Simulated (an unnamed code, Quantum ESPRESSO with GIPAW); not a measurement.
# 13C and 17O NMR of CO2, calculated

Aim: the magnetic shielding tensor of every site in CO2 and the field gradients at its nuclei.

Program: Quantum ESPRESSO with GIPAW 8.0dev (patched build). Level of theory: DFT, LDA, plane-wave PAW (pslibrary 1.0.0 recipes), scalar-relativistic, GIPAW; a patched development version of the program. Results are calculated unless marked as measured.

## (1) The structure

It takes space group P4_2/mnm (No. 136, tetragonal). The conventional cell has a = 3.516 Å, b = 3.516 Å, c = 4.104 Å, α = 90.00°, β = 90.00°, γ = 90.00°. Nearest to O lie 1 C at 1.14 Å. C has 2 O at 1.14 Å nearest. Farther neighbours and most contacts between anions are not listed.

The cell is an entry of the Crystallography Open Database; it need not be the form that is stable at ambient conditions. A first single point, before any relaxation, gave a pressure of 23.8 GPa: the cell is smaller than this functional's rest cell, or its bonds as refined are short, so it may be a high-pressure form.

## (2) Ground state

First the ground state. The response equations take the occupied wavefunctions as exact, so conv_thr is set much tighter than for an energy. No empty states are asked for: the response is solved without them. The mesh has a spacing of 0.39 Å⁻¹ at most. The PAW files were made with ld1.x from the pslibrary 1.0.0 recipes, with GIPAW reconstruction switched on.

Input file scf.in:

```
&control
  calculation = 'scf'
  prefix = 'x'
  outdir = './tmp/'
  pseudo_dir = './'
/
&system
  ibrav = 0
  nat = 6
  ntyp = 2
  ecutwfc = 55
  ecutrho = 330
  nbnd = 16
/
&electrons
  conv_thr = 1.0d-10
  mixing_beta = 0.7
  electron_maxstep = 100
/
ATOMIC_SPECIES
  O 15.999 O.lda-n-kjpaw_psl.1.0.0-gipaw.UPF
  C 12.011 C.lda-n-kjpaw_psl.1.0.0-gipaw.UPF
CELL_PARAMETERS angstrom
  3.51610000 0.00000000 0.00000000
  0.00000000 3.51610000 0.00000000
  0.00000000 0.00000000 4.10430000
ATOMIC_POSITIONS crystal
  O 0.73000000 0.27000000 0.50000000
  O 0.77000000 0.77000000 0.00000000
  O 0.27000000 0.73000000 0.50000000
  O 0.23000000 0.23000000 0.00000000
  C 0.50000000 0.50000000 0.50000000
  C 0.00000000 0.00000000 0.00000000
K_POINTS automatic
  5 5 4 0 0 0
```

On the command line:

```sh
mpirun -np 2 pw.x -nk 2 -in scf.in > scf.out
```

What it wrote:

```text
using ibrav=0 with symmetry is DISCOURAGED, use correct ibrav instead

     bravais-lattice index     =            0
     lattice parameter (alat)  =       6.6445  a.u.
     unit-cell volume          =     342.4192 (a.u.)^3
     number of atoms/cell      =            6
     number of atomic types    =            2
     number of electrons       =        32.00
     number of Kohn-Sham states=           16
     kinetic-energy cutoff     =      55.0000  Ry
     charge density cutoff     =     330.0000  Ry
     scf convergence threshold =      1.0E-10
     mixing beta               =       0.7000
     number of iterations used =            8  plain     mixing
     Exchange-correlation= SLA-PZ-NOGX-NOGC
                           (   1   1   0   0   0   0   0)
[...]
O                 6.00    15.99900     O ( 1.00)
     C                 4.00    12.01100     C ( 1.00)

     16 Sym. Ops., with inversion, found ( 8 have fractional translation)
[...]
number of k points=    18
[...]
Dense  grid:    34741 G-vectors     FFT dimensions: (  40,  40,  48)

     Smooth grid:    18885 G-vectors     FFT dimensions: (  32,  32,  40)

     Check: negative core charge=   -0.000010

     Initial potential from superposition of free atoms

     starting charge      31.9999, renormalised to      32.0000
     Starting wfcs are   24 randomized atomic wfcs

     Self-consistent Calculation

     iteration #  1     ecut=    55.00 Ry     beta= 0.70
     Davidson diagonalization with overlap
     ethr =  1.00E-02,  avg # of iterations =  2.2

     total energy              =    -197.93144395 Ry
     estimated scf accuracy    <       0.83830154 Ry

     iteration #  2     ecut=    55.00 Ry     beta= 0.70
     Davidson diagonalization with overlap
     ethr =  2.62E-03,  avg # of iterations =  6.4

     total energy              =    -198.33617370 Ry
     estimated scf accuracy    <       0.47271134 Ry

     iteration #  3     ecut=    55.00 Ry     beta= 0.70
     Davidson diagonalization with overlap
     ethr =  1.48E-03,  avg # of iterations =  2.0

     total energy              =    -198.27940138 Ry
     estimated scf accuracy    <       0.11473900 Ry

[...]
c_bands: 2 eigenvalues not converged on the other pools
[...]
total energy              =    -198.40071178 Ry
[...]
iteration # 40     ecut=    55.00 Ry     beta= 0.70
     Davidson diagonalization with overlap
     ethr =  1.31E-12,  avg # of iterations =  3.2

     total energy              =    -198.40071178 Ry
     estimated scf accuracy    <          6.0E-10 Ry

     iteration # 41     ecut=    55.00 Ry     beta= 0.70
     Davidson diagonalization with overlap
     ethr =  1.31E-12,  avg # of iterations =  5.7

     End of self-consistent calculation
     [one-electron energies left out]

!    total energy              =    -198.40071178 Ry
     total all-electron energy =      -749.555512 Ry
     estimated scf accuracy    <          4.1E-11 Ry

     The total energy is the sum of the following terms:
     one-electron contribution =     -41.68402197 Ry
     hartree contribution      =      39.28354274 Ry
     xc contribution           =     -38.55507975 Ry
     ewald contribution        =    -111.19343750 Ry
     one-center paw contrib.   =     -46.25171530 Ry

     convergence has been achieved in  41 iterations
[...]
JOB DONE.
```

It converged in 41 cycles to an estimated accuracy of 4e-11 Ry, on 18 irreducible k-points.

## (3) Shieldings

A uniform field breaks periodicity, so gipaw.x applies it as a wave of small q and takes the limit. It solves for the first-order states, builds the induced current and gets the field at each nucleus by Biot–Savart; the PAW spheres add what the smooth waves miss near the nuclei. pawproj makes the reconstruction use the PAW data sets' own projectors.

Input file nmr.in:

```
&inputgipaw
  job = 'nmr'
  prefix = 'x'
  tmp_dir = './tmp/'
  restart_mode = 'from_scratch'
  verbosity = 'low'
  q_gipaw = 0.01
  spline_ps = .true.
  conv_threshold = 1.0d-14
  use_nmr_macroscopic_shape = .true.
  pawproj(1) = .true.
  pawproj(2) = .true.
/
```

On the command line:

```sh
mpirun -np 2 gipaw.x -nk 2 -in nmr.in > nmr.out
```

What it wrote:

```text
[banner, memory and clock lines left out]
[a note of our patched build left out]

     Parallelizing q-star over 1 images

     IMPORTANT: XC functional enforced from input :
     Exchange-correlation= PZ
                           (   1   1   0   0   0   0   0)
     Any further DFT definition will be discarded
     Please, verify this is what you really want

     Check: negative core charge=   -0.000010
[...]
alpha_pv=     44.9773 eV

     spline_ps is .false., expect some extrapolation errors

     q-space interpolation up to    66.00 Rydberg

     GIPAW job: nmr
     NMR macroscopic correction: yes
             0.6667          0.0000          0.0000
             0.0000          0.6667          0.0000
             0.0000          0.0000          0.6667
[...]
Computing the magnetic susceptibility     isolve=0    ethr=  0.1000E-13
     Starting from scratch
     k-point #    1 of     9      pool #  1
[...]
End of magnetic susceptibility calculation

     f-sum rule (1st term):
           -29.7826          0.0000          0.0000
             0.0000        -29.7826          0.0000
             0.0000          0.0000        -29.7554

     f-sum rule (2nd term):
            -0.7849          0.0000          0.0000
             0.0000         -0.7849          0.0000
             0.0000          0.0000         -0.8121

     f-sum rule (should be   -30.5661):
           -30.5675          0.0000          0.0000
             0.0000        -30.5675          0.0000
             0.0000          0.0000        -30.5675

[... susceptibilities left out ...]
     Contributions to the NMR chemical shifts: -------------------------------

     Macroscopic shape contribution in ppm:                   10.46
            10.6720         -0.0000         -0.0000
            -0.0000         10.6720         -0.0000
            -0.0000         -0.0000         10.0244

     Core contribution in ppm:

     Atom  1  O   pos: (  0.730000  0.270000  0.583644)  core sigma:         269.57
     Atom  2  O   pos: (  0.770000  0.770000  0.000000)  core sigma:         269.57
     Atom  3  O   pos: (  0.270000  0.730000  0.583644)  core sigma:         269.57
     Atom  4  O   pos: (  0.230000  0.230000  0.000000)  core sigma:         269.57
     Atom  5  C   pos: (  0.500000  0.500000  0.583644)  core sigma:         199.09
     Atom  6  C   pos: (  0.000000  0.000000  0.000000)  core sigma:         199.09

     Bare contribution in ppm:

     Atom  1  O   pos: (  0.730000  0.270000  0.583644)  bare sigma:          32.39
[...]
Atom  2  O   pos: (  0.770000  0.770000  0.000000)  bare sigma:          32.39
[...]
Atom  3  O   pos: (  0.270000  0.730000  0.583644)  bare sigma:          32.39
[...]
Atom  4  O   pos: (  0.230000  0.230000  0.000000)  bare sigma:          32.39
[...]
Atom  5  C   pos: (  0.500000  0.500000  0.583644)  bare sigma:         -56.13
[...]
Atom  6  C   pos: (  0.000000  0.000000  0.000000)  bare sigma:         -56.13
[...]
Diamagnetic contribution in ppm:

     Atom  1  O   pos: (  0.730000  0.270000  0.583644)  dia sigma:          18.35
[...]
Atom  2  O   pos: (  0.770000  0.770000  0.000000)  dia sigma:          18.35
[...]
Atom  3  O   pos: (  0.270000  0.730000  0.583644)  dia sigma:          18.35
[...]
Atom  4  O   pos: (  0.230000  0.230000  0.000000)  dia sigma:          18.35
[...]
Atom  5  C   pos: (  0.500000  0.500000  0.583644)  dia sigma:           5.14
[...]
Atom  6  C   pos: (  0.000000  0.000000  0.000000)  dia sigma:           5.14
[...]
Paramagnetic contribution in ppm:

     Atom  1  O   pos: (  0.730000  0.270000  0.583644)  para sigma:          12.82
[...]
Atom  2  O   pos: (  0.770000  0.770000  0.000000)  para sigma:          12.82
[...]
Atom  3  O   pos: (  0.270000  0.730000  0.583644)  para sigma:          12.82
[...]
Atom  4  O   pos: (  0.230000  0.230000  0.000000)  para sigma:          12.82
[...]
Atom  5  C   pos: (  0.500000  0.500000  0.583644)  para sigma:         -79.72
[...]
Atom  6  C   pos: (  0.000000  0.000000  0.000000)  para sigma:         -79.72
[...]
Paramagnetic US occ-occ contribution in ppm:

     Atom  1  O   pos: (  0.730000  0.270000  0.583644)  para_oo sigma:          -3.86
[...]
Atom  2  O   pos: (  0.770000  0.770000  0.000000)  para_oo sigma:          -3.86
[...]
Atom  3  O   pos: (  0.270000  0.730000  0.583644)  para_oo sigma:          -3.86
[...]
Atom  4  O   pos: (  0.230000  0.230000  0.000000)  para_oo sigma:          -3.86
[...]
Atom  5  C   pos: (  0.500000  0.500000  0.583644)  para_oo sigma:          -1.28
[...]
Atom  6  C   pos: (  0.000000  0.000000  0.000000)  para_oo sigma:          -1.28
[...]
Paramagnetic US L_R Q_R contribution in ppm:

     Atom  1  O   pos: (  0.730000  0.270000  0.583644)  para_lq sigma:        -205.42
[...]
Atom  2  O   pos: (  0.770000  0.770000  0.000000)  para_lq sigma:        -205.42
[...]
Atom  3  O   pos: (  0.270000  0.730000  0.583644)  para_lq sigma:        -205.42
[...]
Atom  4  O   pos: (  0.230000  0.230000  0.000000)  para_lq sigma:        -205.42
[...]
Atom  5  C   pos: (  0.500000  0.500000  0.583644)  para_lq sigma:         -31.14
[...]
Atom  6  C   pos: (  0.000000  0.000000  0.000000)  para_lq sigma:         -31.14
[...]
Total NMR chemical shifts in ppm: ---------------------------------------
     (adopting the Simpson convention for anisotropy and asymmetry)-----------

     Atom  1  O   pos: (  0.730000  0.270000  0.583644)  Total sigma:         134.29
           182.2206       -132.4133         -0.0000
          -132.4133        182.2206          0.0000
            -0.0000          0.0000         38.4396

     O       1    anisotropy:    270.51    eta:    0.0630
[...]
Atom  2  O   pos: (  0.770000  0.770000  0.000000)  Total sigma:         134.29
[... its tensor is left out ...]
     Atom  3  O   pos: (  0.270000  0.730000  0.583644)  Total sigma:         134.29
[... its tensor is left out ...]
     Atom  4  O   pos: (  0.230000  0.230000  0.000000)  Total sigma:         134.29
[... its tensor is left out ...]
     Atom  5  C   pos: (  0.500000  0.500000  0.583644)  Total sigma:          46.42
            99.9262       -165.6757          0.0000
          -165.6757         99.9262         -0.0000
            -0.0000          0.0000        -60.5939

     C       5    anisotropy:    328.77    eta:    0.0235
[...]
Atom  6  C   pos: (  0.000000  0.000000  0.000000)  Total sigma:          46.42
[... its tensor is left out ...]
```

The f-sum rule is met to 0.0014 of 30.6 (0.005 %). Converged shieldings require that this miss be small, but a small miss does not prove them.

From the symmetric part of each tensor, with principal values σ11 ≤ σ22 ≤ σ33: σ_iso is their mean, the span is σ33 − σ11 and the skew 3(σ_iso − σ22)/span. (gipaw.x prints an anisotropy in another convention.)

```
site  atom no.  atoms in cell  σ_iso (ppm)  span (ppm)  skew
   O         1              4        123.8       275.5  0.92
   C         5              2         36.0       331.4  0.96
```

The printed totals hold a macroscopic shape term of 10.5 ppm, which is taken off the shieldings here and below (some reference lines add a sphere's term back, as they say). It is the term of a spherical sample, from the valence susceptibility, a rough estimate, since the susceptibility converges slowly and lacks part of the PAW terms. Differences within the crystal don't depend on it, but shieldings of different compounds can't be compared to better than a few ppm without it.

In this run the largest span is that of C (site symmetry mmm), with principal values -76.4, -70.6 and 254.9 ppm. On O the most shielded direction lies along its short bond to C: a field along the bond can't mix the bonding orbital with those across it, so the paramagnetic term is smallest there.

How the isotropic values are made up (ppm). The core part is that of the free atom's core; bare is the current of the smooth valence states; the last two are what the PAW spheres add to the diamagnetic and the paramagnetic current:

```
site   core   bare  reconstruction, dia  reconstruction, para
   O  269.6   32.4                 18.3                -196.5
   C  199.1  -56.1                  5.1                -112.1
```

## (4) Electric field gradients

17O has a quadrupole moment, which couples to the field gradient and broadens the lines. The gradient is a property of the ground-state density and needs no response; it is taken from a second code that counts the whole PAW charge. C_Q = eQV_zz/h, with Q = -0.02558 barn for 17O.

This step: DFT, LDA, plane-wave PAW, default files (PAW set soft_2), scalar-relativistic, field gradients (unnamed code), on the same atoms.

The gradients were asked for in a first single point on this cell, whose log ends:

```text
[... set-up, SCF cycles and energies left out ...]
--- PAW observables at the nuclei: V_zz in 10²¹ V/m², potentials from the cell's mean, atoms counted from 1 ---
  atom   1  O  V_zz =    +6.143590   η = 0.1592   by run symmetry: allowed   C_q = -3.7999 MHz
  atom   2  O  V_zz =    +6.143590   η = 0.1592   by run symmetry: allowed   C_q = -3.7999 MHz
  atom   3  O  V_zz =    +6.143590   η = 0.1592   by run symmetry: allowed   C_q = -3.7999 MHz
  atom   4  O  V_zz =    +6.143590   η = 0.1592   by run symmetry: allowed   C_q = -3.7999 MHz
  atom   5  C  V_zz =    -3.053193   η = 0.1715   by run symmetry: allowed
  atom   6  C  V_zz =    -3.053193   η = 0.1715   by run symmetry: allowed
[the lines on potentials at the nuclei are left out]
```

Elapsed: 1.2 s, on 2 threads of Arm Neoverse V2, shared host; peak memory 0.29 GiB.

gipaw.x (job efg) gives them too; on PAW files it lacks the augmentation charge of neighbouring atoms. V_zz in 10²¹ V/m²:

```
site  unnamed  gipaw.x  η_Q, first  η_Q, second
   O   6.144    5.775        0.16         0.16
   C  -3.053   -4.395        0.17         0.13
```

Among gradients over 0.05 the ratio is farthest from one on C, by 44 %; the first column is used below.

Among nuclei of half-integer spin the second-order effect is largest for 17O on O (spin 5/2, C_Q -3.80 MHz): at 9.4 T it moves the centre of gravity of the MAS line by -30 ppm from δ_iso, and by a quarter of that at twice the field, by δ_Q = −(3/40)(C_Q/ν0)²(1 + η²/3)[I(I+1) − 3/4]/[I²(2I−1)²] × 10⁶ ppm with ν0 = 54.3 MHz.

## (5) NMR parameters by site

A shielding is counted from the bare nucleus and a shift from a reference compound, with the opposite sign. A fitted line does better than one reference, as its slope takes up part of the functional's error.

Reference lines, from the same functional and files: 13C: δ = (159.6 − σ) / 1.019, zero at TMS, fitted to 5 measured values, from C, Li2CO3, MgCO3, Na2CO3 and SiC, with a scatter of 0.55 ppm r.m.s., on σ without the shape term. Kinds of site that fitted badly were split off after the misses were seen, so the scatter is that of the points kept.

Covalently bonded atoms count as neighbours within 1.18 times the sum of their radii. Otherwise a cation's neighbours lie within 1.2 times its shortest bond (1.3 for large cations, each anion's radius taken off where they differ), and an anion's are the cations that count it.

```
site  atom no.  atoms in cell  surroundings  bonds (Å)  δ_iso (ppm)  C_Q (MHz)   η_Q
   O         1              4    bound to C      1.144            -      -3.80  0.16
   C         5              2           CO2      1.144        121.4          -     -
```

Simulated spectrum: 13C MAS at 20 kHz, 18.8 T (201.3 MHz), lines broadened by 1.2 ppm; rigid lattice, with dipolar and J couplings left out. Its lines over 1.5 % of the strongest:

```
δ (ppm)  area
  320.1  0.05
  220.7  0.51
  121.4  1.00
   22.0  0.26
  -77.3  0.15
 -176.7  0.02
```

Spinning sidebands lie 99.3 ppm apart.

(Part 1 of 2 ends here.)

[Banner, clock, file and message-heading lines were taken out of the pw.x and gipaw.x logs.]

[Logs are printed without paths, hosts, clocks, repeated set-up lines and the standing remarks that a program may print on its own settings, such as how far it seeks lower states.]

[Hosts, paths, dates, database ids (printed as entryN), source tags and the programs' standing remarks are cut or masked in the printed files.]

[Where no reference line passes its bar on scatter, no shift is given, so a measured shift of this compound may stand uncompared.]
